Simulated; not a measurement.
# Angle-resolved view of monolayer TiBrO

Wanted: the bands by layer, the work function or ionisation potential, and valence spectra of monolayer TiBrO.

Calculated with an electronic-structure code; DFT, PBEsol, plane-wave PAW, default files, scalar-relativistic, in the first sound run; inputs show where later runs differ.

## Step 1: Set-up

The structure is orthorhombic, space group Pmmn (No. 59). The conventional cell has a = 3.487 Å, b = 3.787 Å, c = 8.529 Å, α = 90.00°, β = 90.00°, γ = 90.00°. Nearest to Br lie 2 Ti at 2.54 Å. Nearest to Ti lie 4 O at 1.95 to 2.24 Å and 2 Br at 2.54 Å. Nearest to O lie 4 Ti at 1.95 to 2.24 Å. Farther neighbours and most contacts between anions are not listed.

## Step 2: The crystal that the slab is cut from

The crystal itself, as given and without relaxation, is the reference for what the surface changes.

Input file input.yaml:

```yaml
crystal:
  lattice:
    - [3.487, 0.0, 0.0]
    - [0.0, 3.787, 0.0]
    - [0.0, 0.0, 8.529]
  atoms:
    - { symbol: Br, position: [0.0, 0.0, 0.672] }
    - { symbol: Br, position: [0.5, 0.5, 0.328] }
    - { symbol: Ti, position: [0.5, 0.0, 0.8892] }
    - { symbol: Ti, position: [0.0, 0.5, 0.1108] }
    - { symbol: O, position: [0.0, 0.0, 0.055] }
    - { symbol: O, position: [0.5, 0.5, 0.945] }
kpoints:
  mp_grid: { grid: [8, 6, 4] }
scf:
  occupations: { method: fermi_dirac, width: 0.02 }
  n_extra_bands: 4
hamiltonian:
  xc: pbesol
  pseudopotentials: { kind: paw }
output:
  forces: true
  stress: true
```

The run is started by

```console
> dft run input.yaml --threads 4 --pin off --max-ram 8192MiB --backend cpu --events-out ev --progress --plain --runs-dir out
```

Numbers of over 12 decimals in the logs are rounded to 6 here.

What it wrote:

```text
scf.n_extra_bands = 4 over 25 filled bands (N_el = 50.0): the run solves 29 bands
Engine: dft, aarch64-unknown-linux-gnu
Pseudopotentials: kind: paw
Pseudopotential: Br, paw, valence charge 7, recommended cutoff 420 eV (normal), Br.paw
Pseudopotential: Ti, paw, valence charge 12, recommended cutoff 420 eV (normal), Ti.paw
Pseudopotential: O, paw, valence charge 6, recommended cutoff 420 eV (normal), O.paw
Functional definition: PBEsol
  exchange = pbesol_x
  correlation = pbesol_c
Crystal: 6 atoms, lattice volume = 112.628 Å³
Basis set: ecut = 420 eV, 2215 PW (Γ), exchange–correlation on 48×54×120 points (8 copies of the dense FFT grid, shifted against one another)
Bands: 29, of which v1, the nominal top of the filled ones, is band 25 counted from 1 (24 counted from 0)
Symmetry: 8 space group operations
Space group: Pmmn (ITA 59), of the structure as read, at distance tolerance 4.8e-5 Å
k-points: 60 of 192
Non-local potential: Br, projectors of the file, l = 0: 2, l = 1: 2, l = 2: 2
Non-local potential: Ti, projectors of the file, l = 0: 3, l = 1: 2, l = 2: 3, l = 3: 1
Non-local potential: O, projectors of the file, l = 0: 2, l = 1: 2, l = 2: 1
PAW form: soft (Blöchl's): semilocal exchange-correlation on the pseudo side does not see the compensation charge
PAW frozen core: Br, regenerated for the run's functional, and the local potential with it (the file was generated under x = pbe(κ = 0.804, μ = 0.219515), c = pbe(β = 0.066725))
PAW frozen core: Ti, regenerated for the run's functional, and the local potential with it (the file was generated under x = pbe(κ = 0.804, μ = 0.219515), c = pbe(β = 0.066725))
PAW frozen core: O, regenerated for the run's functional, and the local potential with it (the file was generated under x = pbe(κ = 0.804, μ = 0.219515), c = pbe(β = 0.066725))
PAW one-centre angular grid: Br, 110 points (default); XC on 64 Gauss nodes
PAW one-centre angular grid: Ti, 590 points (default); XC on 64 Gauss nodes
PAW one-centre angular grid: O, 110 points (default); XC on 64 Gauss nodes
Initial density: superposition of atomic densities (neutral atoms: chi_scale 0, normalization atom), corrected by the library's trained network
Initial wavefunctions: pseudopotential atomic-orbital guess
Functional: x = pbesol(κ = 0.804, μ = 0.123457), c = pbesol(β = 0.046)
SCF iter   1: F=—  HF=-11549.969291 eV  |F-HF|=—  |Δ(HF+E_count)|=         —  Δρ=1.03e-2  dr2=7.41e-2  ethr=1.77e-3  ⟨swp⟩=6.8  Hψ=8021  notcnv=0
preconditioner: auto → LDOS  [metal: Δε(μ)=0.039 eV  Ē_g=8.465 eV  σ=0.020 eV  W_gap=0.41  n_scr=26 (ndim 8)  ℏωp=20.4 eV  f_vac=0.069  D(μ)=5.37/eV (n_scr^D=54)  β→1.0]
SCF iter   2: F=—  HF=-11549.955828 eV  |F-HF|=—  |Δ(HF+E_count)|=   1.35e-2  Δρ=6.87e-3  dr2=2.53e-2  ethr=1.48e-4  ⟨swp⟩=2.6  Hψ=4121  notcnv=0
SCF iter   3: F=—  HF=-11549.947722 eV  |F-HF|=—  |Δ(HF+E_count)|=   8.11e-3  Δρ=1.03e-3  dr2=7.12e-4  ethr=5.05e-5  ⟨swp⟩=3.0  Hψ=3671  notcnv=0
SCF iter   4: F=—  HF=-11549.947625 eV  |F-HF|=—  |Δ(HF+E_count)|=   9.64e-5  Δρ=2.54e-4  dr2=6.26e-5  ethr=1.42e-6  ⟨swp⟩=2.6  Hψ=3443  notcnv=0
SCF iter   5: F=—  HF=-11549.947578 eV  |F-HF|=—  |Δ(HF+E_count)|=   4.79e-5  Δρ=1.01e-4  dr2=1.39e-5  ethr=1.25e-7  ⟨swp⟩=2.4  Hψ=3292  notcnv=0
SCF iter   6: F=—  HF=-11549.947578 eV  |F-HF|=—  |Δ(HF+E_count)|=   3.97e-7  Δρ=4.50e-5  dr2=1.92e-6  ethr=2.77e-8  ⟨swp⟩=2.0  Hψ=2511  notcnv=0
SCF iter   7: F=-11549.947577 eV  HF=-11549.947577 eV  |F-HF|=4.37e-8  |Δ(HF+E_count)|=   6.11e-7  Δρ=8.78e-6  dr2=8.26e-8  ethr=2.00e-10  ⟨swp⟩=3.9  Hψ=8482  notcnv=0
SCF 1 converged in 7 iterations: F = -11549.947577 eV  dr2 = 8.26e-8
  greatest PAW one-centre occupation: 0.999 electrons in one spin orbital (limit 2), on the Ti atom at site 3 (counted from 0), in its partial waves of l = 0
SCF converged after 7 iterations
Free energy (F): -11549.947577 eV
Harris-Foulkes:  -11549.947577 eV  (|F-HF|=4.37e-8)
Internal energy: -11549.939317 eV  (E = F + TS)
E sigma→0 (E₀):  -11549.943447 eV
Entropy (-TS):   -0.008260 eV (-1.377 meV/atom)
Fermi energy:    8.066325 eV
--- Per-component energies (eV) ---
  E_band       = -517.580057
  E_kinetic    = 1157.842627
  E_local      = -5784.159436  (includes V_loc(G=0)·N_el)
  E_nonlocal   = 255.003222
  E_hartree    = 2461.782417
  E_xc         = -861.600587
  E_vxc        = -637.013769  (∫ρ·V_xc dr)
  E_paw        = -6753.887563  (= ΣΔE_a)
  E_vpaw       = -432.842601  (= ΣTr[D̂ρ^β])
  E_aug_tail   = 0.005206  (compensation charges beyond the density's cutoff)
  E_ewald      = -2025.459087
  E_core_change = 0.533885  (= ΣΔE_core)
  E_smearing   = -0.008260  (= −TS)
  E_closure    = -0.000000  (closes the sum)
  Σ components = -11549.947577   (vs F -11549.947577, Δ=0.00e0)
--- Forces (eV/Å), atoms counted from 1 ---
  atom   1  Br     0.00000000     0.00000000     0.19818773
  atom   2  Br     0.00000000     0.00000000    -0.19818773
  atom   3  Ti     0.00000000     0.00000000     0.70912927
  atom   4  Ti     0.00000000     0.00000000    -0.70912927
  atom   5  O      0.00000000     0.00000000    -0.07357666
  atom   6  O      0.00000000     0.00000000     0.07357666
  max |Σ_I F_I| component: 1.11e-16 eV/Å
--- Stress (GPa, compression-positive) ---
       -6.912438       0.000000       0.000000
        0.000000      -2.018106       0.000000
        0.000000       0.000000      -3.221532
  P = ⅓ Tr σ = -4.0507 GPa (-40.507 kbar)
```

Elapsed: 2.6 s, on 4 threads of Arm Neoverse V2, shared host; peak memory 0.49 GiB.

In the SCF lines HF is the Harris–Foulkes energy and dr2 the Hartree energy of the density residual, in eV; the loop may stop once dr2 is under the threshold and the program's other checks hold. Hψ counts applications of the Hamiltonian.

This run has no spin polarisation, although Ti can carry a moment.

Numbers from this step:

- free energy: -11549.9476 eV
- energy at zero smearing: -11549.9434 eV
- smearing term TS: 0.008260 eV
- Fermi energy: 8.066 eV
- symmetry operations: 8
- pressure: -4.051 GPa

The largest force, 0.71 eV/Å, shows that the atoms would still move at this level, mesh and basis. At -4.1 GPa the cell is away from the equilibrium volume of this level: left free, it would shrink.

## Step 3: Relaxing the atoms

System of this step: TiBrO. The cell holds 6 atoms: 2 Br, 2 Ti and 2 O. Its edges and angles: a = 3.487 Å, b = 3.787 Å, c = 20.595 Å, α = 90.0°, β = 90.0°, γ = 90.0°. It derives from TiBrO. How the cell was made: sheets cut from a layered crystal; 1 sheet. Regions: L1, 1 atom (1 Br); L2, 1 atom (1 Ti); L3, 1 atom (1 O); in, 2 atoms (1 O and 1 Ti); rest, 1 atom (1 Br). Vacuum lies along c.

The cut or typed positions aren't at rest, and spectra shift with geometry, so the relaxation comes first. A dispersion term is on.

Input file input.yaml:

```yaml
crystal:
  lattice:
    - [3.487, 0.0, 0.0]
    - [0.0, 3.787, 0.0]
    - [0.0, 0.0, 20.595024]
  atoms:
    - { symbol: Br, position: [0.5, 0.5, 0.635834365] }
    - { symbol: Ti, position: [0.0, 0.5, 0.545885511], spin: -0.6 }
    - { symbol: O, position: [0.0, 0.0, 0.522777104] }
    - { symbol: O, position: [0.5, 0.5, 0.477222896] }
    - { symbol: Ti, position: [0.5, 0.0, 0.454114489], spin: 0.6 }
    - { symbol: Br, position: [0.0, 0.0, 0.364165635] }
magnetization:
  spin_polarized: true
kpoints:
  mp_grid: { grid: [6, 6, 1] }
scf:
  occupations: { method: fermi_dirac, width: 0.02 }
  n_extra_bands: 8
hamiltonian:
  xc: pbesol
  pseudopotentials: { kind: paw }
  dispersion: d3bj
output:
  forces: true
  write_potential: true
  volumetric_format: []
relax:
  f_tol: 0.03
  max_steps: 45
```

What it wrote:

```text
[...]
Crystal: 6 atoms, lattice volume = 271.963 Å³
Basis set: ecut = 420 eV, 5311 PW (Γ), exchange–correlation on 48×54×288 points (8 copies of the dense FFT grid, shifted against one another)
Bands: 33, of which v1, the nominal top of the filled ones, is band 25 counted from 1 (24 counted from 0)
Symmetry: 4 space group operations
[...]
k-points: 16 of 36
[...]
Starting moments: Σ|m| = 1.2 μB on 2 of 6 sites
Starting magnetic order: antiferromagnet; an inversion exchanges its spin sublattices: spin-degenerate at every k-point
[...]
SCF iter   1: F=—  HF=-11555.733329 eV  |F-HF|=—  |Δ(HF+E_count)|=         —  Δρ=3.50e-2 (↑3.50e-2 ↓3.50e-2)  dr2=1.61e1  dr2_m=4.52e-2  M=-0.000 μB ∫|m|=1.168 μB  β_m=0.30  ethr=3.10e-3  ⟨swp⟩=9.7  Hψ=5461  notcnv=0
[...]
spin=Collinear: Resta preconditioning applied to the charge; magnetization (m = ρ↑ − ρ↓) channel mixes plain (no charge-response kernel on spin).
SCF iter   2: F=—  HF=-11551.402102 eV  |F-HF|=—  |Δ(HF+E_count)|=    4.33e0  Δρ=1.12e-2 (↑1.12e-2 ↓1.12e-2)  dr2=1.55e0  dr2_m=2.65e-2  M=-0.000 μB ∫|m|=1.204 μB  β_m=0.35  ethr=3.10e-3  ⟨swp⟩=3.3  Hψ=2736  notcnv=0  defer=64
[...]
spin=Collinear: LDOS preconditioning applied to the charge; magnetization (m = ρ↑ − ρ↓) channel mixes plain (no charge-response kernel on spin).
SCF iter   3: F=—  HF=-11551.035825 eV  |F-HF|=—  |Δ(HF+E_count)|=   3.66e-1  Δρ=6.44e-3 (↑6.43e-3 ↓6.44e-3)  dr2=2.30e-1  dr2_m=1.31e-2  M=-0.000 μB ∫|m|=1.268 μB  β_m=0.54  ethr=3.10e-3  ⟨swp⟩=2.2  Hψ=1557  notcnv=0  defer=52
[...]
SCF iter  11: F=-11551.137654 eV  HF=-11551.137654 eV  |F-HF|=2.65e-8  |Δ(HF+E_count)|=   2.42e-8  Δρ=2.58e-6 (↑2.58e-6 ↓2.40e-6)  dr2=2.31e-8  dr2_m=7.83e-9  M=-0.000 μB ∫|m|=1.870 μB  ethr=7.70e-10  ⟨swp⟩=8.5  Hψ=8009  notcnv=0
SCF 1 converged in 11 iterations: F = -11551.137654 eV  dr2 = 2.31e-8
[...]
relax step   1: F+E_penalty+E_count = -11551.13765448 eV  Δ(F+E_penalty+E_count) = +0.000e0 eV  max|allowed force component| = 7.555e-1 eV/Å  Δτ_max = 0.0000 Å  (11 SCF iters, dr2 threshold 2.25e-5 eV, accepted)
[...]
Starting moments: Σ|m| = 1.2 μB on 2 of 6 sites; this step starts from the density that it was given
[...]
iter 1 solved again at ethr=6.43e-5 eV; its pass at ethr=3.10e-3 eV (dr2=3.21e-2 eV) is discarded
[...]
SCF iter   7: F=-11551.230419 eV  HF=-11551.230420 eV  |F-HF|=8.64e-7  |Δ(HF+E_count)|=   1.56e-6  Δρ=1.46e-5 (↑1.46e-5 ↓1.46e-5)  dr2=1.72e-6  dr2_m=2.58e-7  M=-0.000 μB ∫|m|=1.708 μB  ethr=1.15e-8  ⟨swp⟩=10.0  Hψ=8785  notcnv=0
SCF 2 converged in 7 iterations: F = -11551.230419 eV  dr2 = 1.72e-6
relax step   2: F+E_penalty+E_count = -11551.23041945 eV  Δ(F+E_penalty+E_count) = -9.276e-2 eV  max|allowed force component| = 5.500e-1 eV/Å  Δτ_max = 0.0897 Å  (7 SCF iters, dr2 threshold 3.57e-5 eV, accepted)
SCF iter   1: F=—  HF=-11551.253279 eV  |F-HF|=—  |Δ(HF+E_count)|=         —  Δρ=2.47e-3 (↑2.47e-3 ↓2.47e-3)  dr2=1.40e-2  dr2_m=9.56e-3  M=-0.000 μB ∫|m|=1.574 μB  β_m=0.65  ethr=1.62e-4  ⟨swp⟩=5.5  Hψ=3362  notcnv=0  defer=48
[...]
SCF iter   6: F=-11551.256993 eV  HF=-11551.256994 eV  |F-HF|=1.15e-7  |Δ(HF+E_count)|=   2.02e-6  Δρ=1.47e-5 (↑1.45e-5 ↓1.47e-5)  dr2=8.46e-7  dr2_m=2.70e-7  M=-0.000 μB ∫|m|=1.545 μB  ethr=7.38e-9  ⟨swp⟩=9.9  Hψ=8579  notcnv=0
SCF 3 converged in 6 iterations: F = -11551.256993 eV  dr2 = 8.46e-7
relax step   3: F+E_penalty+E_count = -11551.25699340 eV  Δ(F+E_penalty+E_count) = -2.657e-2 eV  max|allowed force component| = 1.260e-1 eV/Å  Δτ_max = 0.0460 Å  (6 SCF iters, dr2 threshold 1.89e-5 eV, accepted)
[... from here on, the SCF cycles and remarks between the steps are left out ...]
relax step   4: F+E_penalty+E_count = -11551.25871401 eV  Δ(F+E_penalty+E_count) = -1.721e-3 eV  max|allowed force component| = 5.072e-2 eV/Å  Δτ_max = 0.0073 Å  (7 SCF iters, dr2 threshold 9.92e-7 eV, accepted)
relax step   5: F+E_penalty+E_count = -11551.26020713 eV  Δ(F+E_penalty+E_count) = -1.493e-3 eV  max|allowed force component| = 4.475e-2 eV/Å  Δτ_max = 0.0114 Å  (9 SCF iters, accepted)
relax step   6: F+E_penalty+E_count = -11551.26245220 eV  Δ(F+E_penalty+E_count) = -2.245e-3 eV  max|allowed force component| = 7.004e-2 eV/Å  Δτ_max = 0.0114 Å  (9 SCF iters, accepted)
relax step   7: F+E_penalty+E_count = -11551.27624794 eV  Δ(F+E_penalty+E_count) = -1.380e-2 eV  max|allowed force component| = 1.769e-1 eV/Å  Δτ_max = 0.0289 Å  (7 SCF iters, dr2 threshold 3.82e-6 eV, accepted)
relax step   8: F+E_penalty+E_count = -11551.33210022 eV  Δ(F+E_penalty+E_count) = -5.585e-2 eV  max|allowed force component| = 3.463e-1 eV/Å  Δτ_max = 0.0455 Å  (20 SCF iters, dr2 threshold 3.13e-5 eV, accepted)
relax step   9: F+E_penalty+E_count = -11551.38840998 eV  Δ(F+E_penalty+E_count) = -5.631e-2 eV  max|allowed force component| = 4.587e-1 eV/Å  Δτ_max = 0.1121 Å  (8 SCF iters, dr2 threshold 1.00e-4 eV, accepted)
relax step  10: F+E_penalty+E_count = -11551.42041758 eV  Δ(F+E_penalty+E_count) = -3.201e-2 eV  max|allowed force component| = 1.051e-1 eV/Å  Δτ_max = 0.0390 Å  (5 SCF iters, dr2 threshold 1.00e-4 eV, accepted)
SCF iter   1: F=—  HF=-11551.422200 eV  |F-HF|=—  |Δ(HF+E_count)|=         —  Δρ=4.01e-4 (↑4.01e-4 ↓4.01e-4)  dr2=9.69e-4  dr2_m=1.65e-4  M=-0.000 μB ∫|m|=0.002 μB  β_m=0.65  ethr=4.72e-5  ⟨swp⟩=3.1  Hψ=2424  notcnv=0  defer=44
[...]
SCF iter   8: F=-11551.422028 eV  HF=-11551.422028 eV  |F-HF|=3.41e-9  |Δ(HF+E_count)|=   6.64e-9  Δρ=6.31e-7 (↑5.85e-7 ↓6.31e-7)  dr2=4.31e-9  dr2_m=3.82e-11  M=0.000 μB ∫|m|=0.000 μB  ethr=9.45e-11  ⟨swp⟩=7.9  Hψ=6762  notcnv=0
[...]
SCF 11 converged in 8 iterations: F = -11551.422028 eV  dr2 = 4.31e-9
relax step  11: F+E_penalty+E_count = -11551.42202818 eV  Δ(F+E_penalty+E_count) = -1.611e-3 eV  max|allowed force component| = 1.276e-2 eV/Å  Δτ_max = 0.0113 Å  (8 SCF iters, accepted)
NSCF: frozen V_eff on 16 k-points
the band table was solved once a step of the walk had ended and its energy, with any forces and stress, was formed, with the checks that follow a solve (5910 applications of the Hamiltonian). They found nothing against the state; the energy, forces and stress were not computed again (output.eigenvalues in the input reference)
WARN: The output density's exchange-correlation potential varies sharply where the density is thin. Do not read a vacuum level from v_tot or v_xc, or from such a field of the output density. On a cell that repeats whose density bears no net charge and no dipole along the vacuum's axis use v_es (v_loc + v_h of the components); under efield.dipole_correction with no amplitude use v_es + v_field, which holds any externa [...]
SCF converged after 8 iterations
Magnetization: 0.0000 μB (25.0000 up, 25.0000 down)
Absolute magnetization: 0.0000 μB (∫|ρ↑−ρ↓|, with the PAW one-centre terms)
[...]
Per-site moments (μB) at R_I (Å): [(-3.717398369966754e-7, 1.062504), (3.62739864120805e-6, 0.781646), (-5.923841851486112e-7, 0.781646), (6.132285284546764e-7, 0.781647), (-3.631147160568436e-6, 0.781647), (3.684024707836611e-7, 1.062516)]
Free energy (F): -11551.422028 eV
[...]
Internal energy: -11551.421261 eV  (E = F + TS)
E sigma→0 (E₀):  -11551.421645 eV
Entropy (-TS):   -0.000767 eV (-0.128 meV/atom)
Fermi energy:    0.222870 eV
[...]
--- Forces (eV/Å), atoms counted from 1 ---
  atom   1  Br     0.00000000     0.00000000     0.01265418
  atom   2  Ti     0.00000000     0.00000000     0.01253266
  atom   3  O      0.00000000     0.00000000    -0.01213911
  atom   4  O      0.00000000     0.00000000     0.01201196
  atom   5  Ti     0.00000000     0.00000000    -0.01276327
  atom   6  Br     0.00000000     0.00000000    -0.01230714
  max |Σ_I F_I| component: 1.07e-5 eV/Å
--- Band table (eV; the first three rows and the last of 32) ---
  k-point 0 ↑: bands = [... 21 lower, -2.4375, -2.3530, -2.2405, -0.9491, -0.1233, 0.7392, 1.0183, 1.1358, ... 4 higher]
  k-point 1 ↑: bands = [... 21 lower, -2.6354, -2.4532, -2.3308, -0.3063, -0.1331, 0.9740, 1.0804, 1.2224, ... 4 higher]
  k-point 2 ↑: bands = [... 21 lower, -2.8023, -2.5304, -2.3887, 0.0351, 0.8112, 0.8955, 1.7308, 1.8398, ... 4 higher]
  k-point 15 ↓: bands = [... 21 lower, -3.6788, -3.1120, -3.1119, 0.8104, 0.8104, 1.8484, 1.8484, 2.1146, ... 4 higher]
--- Relaxed structure (11 steps of the walk, 11 accepted, 0 SCFs on fresh bases) ---
  F+E_penalty+E_count = -11551.42202818 eV   max|allowed force component| = 1.276e-2 eV/Å
  atoms:
    - { symbol: Br, position: [0.500000, 0.500000, 0.622766] }
    - { symbol: Ti, position: [0.0, 0.500000, 0.530706] }
    - { symbol: O, position: [0.0, 0.0, 0.527169] }
    - { symbol: O, position: [0.500000, 0.500000, 0.472832] }
    - { symbol: Ti, position: [0.500000, 0.0, 0.469295] }
    - { symbol: Br, position: [0.0, 0.0, 0.377232] }
```

Run time: 76 s. Hardware: 4 threads; peak memory 0.7 GiB.

Relaxation path:

| step | energy less that of the first step (eV) | largest force component (eV/Å) |
| --- | --- | --- |
| 1 | 0.0000 | 0.7556 |
| 2 | -0.0928 | 0.5500 |
| 3 | -0.1193 | 0.1260 |
| 4 | -0.1211 | 0.0507 |
| 5 | -0.1226 | 0.0447 |
| 6 | -0.1248 | 0.0700 |
| 7 | -0.1386 | 0.1769 |
| 8 | -0.1944 | 0.3463 |
| 9 | -0.2508 | 0.4587 |
| 10 | -0.2828 | 0.1051 |
| 11 | -0.2844 | 0.0128 |

The run keeps the 4 symmetry operations that it works with, so distortions that break them were not tested.

The atoms that moved most (Å):

| atom | dx | dy | dz | length |
| --- | --- | --- | --- | --- |
| Ti5 | 0.000 | 0.000 | 0.313 | 0.313 |
| Ti2 | 0.000 | 0.000 | -0.313 | 0.313 |
| Br1 | 0.000 | 0.000 | -0.269 | 0.269 |
| Br6 | 0.000 | 0.000 | 0.269 | 0.269 |
| O3 | 0.000 | 0.000 | 0.090 | 0.090 |
| O4 | 0.000 | 0.000 | -0.090 | 0.090 |

Final coordinates:

```cif
data_structure
_symmetry_space_group_name_H-M 'P 1'
_symmetry_Int_Tables_number 1
_cell_length_a 3.4870
_cell_length_b 3.7870
_cell_length_c 20.5950
_cell_angle_alpha 90.000
_cell_angle_beta 90.000
_cell_angle_gamma 90.000
_cell_volume 271.96
loop_
_atom_site_label
_atom_site_type_symbol
_atom_site_fract_x
_atom_site_fract_y
_atom_site_fract_z
_atom_site_occupancy
Br1 Br 0.50000 0.50000 0.62277 1
Ti2 Ti 0.00000 0.50000 0.53071 1
O3 O 0.00000 0.00000 0.52717 1
O4 O 0.50000 0.50000 0.47283 1
Ti5 Ti 0.50000 0.00000 0.46930 1
Br6 Br 0.00000 0.00000 0.37723 1
```

Numbers from this step:

| Property | Result |
| --- | --- |
| free energy | -11551.4220 eV |
| energy at zero smearing | -11551.4216 eV |
| smearing term TS | 7.67e-4 eV |
| Fermi energy | 0.2229 eV |
| symmetry operations | 4 |
| work function, upper face | 4.861 eV |
| work function, lower face | 4.861 eV |

The relaxation ends 47 meV an atom lower, with a largest force component of 0.013 eV/Å. The starting moments have collapsed: the run ends non-magnetic.

(Part 1 of 5 ends here.)

[Logs are printed without paths, hosts, clocks, repeated set-up lines and the standing remarks that a program may print on its own settings, such as how far it seeks lower states.]

[Hosts, paths, dates, database ids (printed as entryN), source tags and the programs' standing remarks are cut or masked in the printed files.]

[Maps of the electrostatic potential energy from the program leave out the sawtooth potential of an applied field or a dipole correction, so their vacuum need not be flat; work functions include it.]
